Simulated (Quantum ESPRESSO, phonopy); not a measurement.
# AlP: gap against volume, fitted and tested on a withheld row

The database entry behind the starting cell differs from later determinations by our own check (0.1 to 0.3 % short, probably kX units), so it need not match the best structure at ambient conditions.

System: AlP, 1 Al and 1 P in the cell, space group F-43m. From the study “AlP (F-43m): a volume series of phonon spectra”.

Method: DFT PBE, scalar-relativistic, plane waves, GBRV ultrasoft pseudopotentials (Quantum ESPRESSO 7.5). Settings shared by all rows: cutoff 40 Ry. The supercell is 9.7 Å across at its narrowest and was not tested against a larger one: only its own wavevectors are exact, and acoustic branches between them, with the entropy at low temperature, can be off.

Results; the value marked ? is withheld:

```
volume (Å³/atom)  gap (eV)
          20.233     1.571
          20.546         ?
          20.858     1.630
          21.171     1.658
          21.484     1.684
          21.901     1.717
```

Q: What gap should the row at volume = 20.546 Å³/atom hold? Fit a suitable law to the other rows.

**Law.** While the same band edges bound the gap, it moves smoothly with the deformation; a parabola in u = ln(V/21.171) holds the slope and its change. In symbols, E_g = c0 + c1 u + c2 u², with gap in eV.

**Fit.** Least squares on 5 rows gives c0 = 1.65778, c1 = 1.81962 and c2 = -2.12257.

```
volume (Å³/atom)          u  computed     fit  computed − fit
          20.233  -0.045317     1.571  1.5710          0.0000
          20.858  -0.014895     1.630  1.6302         -0.0002
          21.171          0     1.658  1.6578          0.0002
          21.484   0.014676     1.684  1.6840          0.0000
          21.901     0.0339     1.717  1.7170          0.0000
```

The slope at u = 0 is 1.82 eV per unit of ln V, the volume deformation potential of the gap.

**Prediction.** At volume = 20.546 Å³/atom, u = -0.029966, so the law predicts 1.6013 eV. The computed value is 1.601 eV, within one unit of its last digit of the prediction. The row lies between fitted rows, so this is an interpolation. The miss is of the size of the rounding of the printed values.

Measured cost of this study's runs, whether or not they are used above (PBE, AlP, cutoff 40 Ry), on shared hosts:

| program | run | atoms | k-mesh | supercell | hardware | runs | wall time |
| --- | --- | --- | --- | --- | --- | --- | --- |
| Quantum ESPRESSO's pw.x | SCF | 2 | 6×6×6 | – | 8 MPI ranks of Arm Neoverse V2 | 1 | 1.4 s |
| Quantum ESPRESSO's pw.x | cell relaxation | 2 | 8×8×8 | – | 8 MPI ranks of Arm Neoverse V2 | 1 | 5.3 s |
| Quantum ESPRESSO's pw.x | SCF | 2 | 8×8×8 | – | 8 MPI ranks of Arm Neoverse V2 | 6 | 1.8 to 2 s each |
| Quantum ESPRESSO's ph.x | phonons by linear response | 2 | 8×8×8 | – | 8 MPI ranks of Arm Neoverse V2 | 6 | 15 to 17 s each |
| Quantum ESPRESSO's pw.x | SCF | 54 in the unit cell | 2×2×2 | 3×3×3 | 4 MPI ranks of Arm Neoverse V2 | 7 | 9.9 to 12 min each |

Each time is that of one step. Some steps read the files of earlier runs, which need not all be listed here.

[Logs are printed without paths, hosts, clocks, repeated set-up lines and the standing remarks that a program may print on its own settings, such as how far it seeks lower states.]

[Hosts, paths, dates, database ids (printed as entryN), source tags and the programs' standing remarks are cut or masked in the printed files.]

[A step with changed settings may run another functional than the one named; its input shows which.]
